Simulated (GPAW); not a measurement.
KAgF3 (Cmmm), F K edge of atom 3, with 2 Ag at 2.08 Å (linear, site symmetry mmm). Method: GPAW, LDA, excited-electron core hole (neutral cell), 20-atom cell with 7.4 Å between holes, 4×4×4 k points, dipole transitions, Gaussian full width 0.9 eV up to 4 eV, rising linearly to 3.5 eV at 25 eV.

```
Ag K F
1.0
     3.09300   -3.13500    0.00000
     3.09300    3.13500    0.00000
     0.00000    0.00000    4.15000
Ag K F
1 1 3
Direct
  0.50000 0.50000 0.00000
  0.00000 0.00000 0.50000
  0.50000 0.50000 0.50000
  0.00000 0.50000 0.00000
  0.50000 0.00000 0.00000
```

Energy from the lowest empty level; a common scale on which the isotropic spectrum has a mean of 1 over the first 20 eV.

| E (eV) | curve 1 | curve 2 | curve 3 |
| --- | --- | --- | --- |
| -2.0 | 0.00 | 0.00 | 0.00 |
| -1.5 | 0.00 | 0.00 | 0.00 |
| -1.0 | 0.00 | 0.00 | 0.02 |
| -0.5 | 0.00 | 0.00 | 0.41 |
| 0.0 | 0.00 | 0.00 | 1.62 |
| 0.5 | 0.00 | 0.00 | 1.47 |
| 1.0 | 0.00 | 0.00 | 0.35 |
| 1.5 | 0.00 | 0.00 | 0.02 |
| 2.0 | 0.01 | 0.01 | 0.02 |
| 2.5 | 0.02 | 0.02 | 0.06 |
| 3.0 | 0.05 | 0.05 | 0.17 |
| 3.5 | 0.10 | 0.10 | 0.40 |
| 4.0 | 0.25 | 0.25 | 1.24 |
| 4.5 | 0.44 | 0.44 | 2.49 |
| 5.0 | 0.74 | 0.73 | 3.21 |
| 5.5 | 1.41 | 1.39 | 2.73 |
| 6.0 | 2.30 | 2.25 | 1.74 |
| 6.5 | 2.74 | 2.67 | 1.24 |
| 7.0 | 2.45 | 2.44 | 1.25 |
| 7.5 | 1.96 | 2.11 | 1.81 |
| 8.0 | 1.54 | 1.74 | 2.38 |
| 8.5 | 1.11 | 1.24 | 2.39 |
| 9.0 | 0.79 | 0.84 | 2.07 |
| 9.5 | 0.71 | 0.73 | 1.72 |
| 10.0 | 0.78 | 0.79 | 1.31 |
| 10.5 | 0.89 | 0.87 | 1.01 |
| 11.0 | 0.91 | 0.89 | 1.01 |
| 11.5 | 0.83 | 0.81 | 1.21 |
| 12.0 | 0.66 | 0.66 | 1.40 |
| 12.5 | 0.49 | 0.49 | 1.42 |
| 13.0 | 0.37 | 0.37 | 1.26 |
| 13.5 | 0.33 | 0.31 | 1.02 |
| 14.0 | 0.36 | 0.32 | 0.79 |
| 14.5 | 0.50 | 0.43 | 0.61 |
| 15.0 | 0.78 | 0.67 | 0.49 |
| 15.5 | 1.20 | 1.05 | 0.42 |
| 16.0 | 1.66 | 1.51 | 0.38 |
| 16.5 | 2.02 | 1.89 | 0.36 |
| 17.0 | 2.14 | 2.08 | 0.37 |
| 17.5 | 2.00 | 2.03 | 0.41 |
| 18.0 | 1.71 | 1.80 | 0.48 |
| 18.5 | 1.39 | 1.51 | 0.54 |
| 19.0 | 1.11 | 1.23 | 0.58 |
| 19.5 | 0.92 | 1.01 | 0.57 |
| 20.0 | 0.79 | 0.85 | 0.54 |
| 20.5 | 0.72 | 0.76 | 0.51 |
| 21.0 | 0.70 | 0.73 | 0.49 |
| 21.5 | 0.73 | 0.75 | 0.52 |
| 22.0 | 0.80 | 0.82 | 0.60 |
| 22.5 | 0.91 | 0.93 | 0.71 |
| 23.0 | 1.03 | 1.05 | 0.84 |
| 23.5 | 1.15 | 1.19 | 0.96 |
| 24.0 | 1.26 | 1.31 | 1.06 |
| 24.5 | 1.35 | 1.40 | 1.13 |
| 25.0 | 1.41 | 1.45 | 1.18 |
| 25.5 | 1.44 | 1.47 | 1.21 |
| 26.0 | 1.45 | 1.45 | 1.22 |
| 26.5 | 1.45 | 1.43 | 1.21 |
| 27.0 | 1.46 | 1.41 | 1.21 |
| 27.5 | 1.48 | 1.40 | 1.23 |
| 28.0 | 1.50 | 1.41 | 1.30 |
| 28.5 | 1.52 | 1.42 | 1.43 |
| 29.0 | 1.52 | 1.42 | 1.63 |
| 29.5 | 1.49 | 1.40 | 1.88 |
| 30.0 | 1.42 | 1.35 | 2.14 |
| 30.5 | 1.32 | 1.28 | 2.37 |
| 31.0 | 1.22 | 1.20 | 2.53 |
| 31.5 | 1.13 | 1.12 | 2.57 |
| 32.0 | 1.07 | 1.07 | 2.48 |

**Question.** The curves are for the electric vector along different Cartesian axes of the cell as given, averaged over the symmetry-equivalent atoms. Which is which?

Curve 1: along y, main maxima 6.5 eV (2.74), 10.9 eV (0.92) and 17.0 eV (2.14). Curve 2: along x, main maxima 6.5 eV (2.67), 10.9 eV (0.89) and 17.1 eV (2.09). Curve 3: along z, main maxima 0.2 eV (1.84), 5.1 eV (3.22) and 8.2 eV (2.46). A K edge sees empty p states on the absorber. Each direction probes the empty orbitals that point along it. The primitive cell holds an odd number of electrons, so a spin-paired run has to come out metallic; that is right for a metal, but some such compounds are magnetic or distorted insulators. The crystal has 2 inequivalent F sites and not all are shown here, while a measurement adds them all.

Wall times of the underlying runs (GPAW, LDA, KAgF3, cutoff 500 eV), all on 4 MPI ranks of Arm Neoverse N1, shared host:

| run | atoms | k-mesh | spectrum's k-mesh | empty bands | core hole | wall time |
| --- | --- | --- | --- | --- | --- | --- |
| SCF | 5 | 6×6×6 | – | – | – | 34 s |
| core-level spectrum | 20 | 3×3×3 | 4×4×4 | 194 | XCH | 19 min |

[Banner, clock and machine lines of the logs are left out without a mark of their own.]

[Logs are printed without paths, hosts, clocks, repeated set-up lines and the standing remarks that a program may print on its own settings, such as how far it seeks lower states.]

[Hosts, paths, dates, database ids (printed as entryN), source tags and the programs' standing remarks are cut or masked in the printed files.]

[Lists of maxima count a maximum above −3 eV only where it reaches 4 % of the highest in the window and stands out from its surroundings by 2 % of it (1.5 % where it reaches 55 %); shoulders and weaker maxima are passed over, and of the rest the first, up to two pre-edge ones and the few strongest are named.]
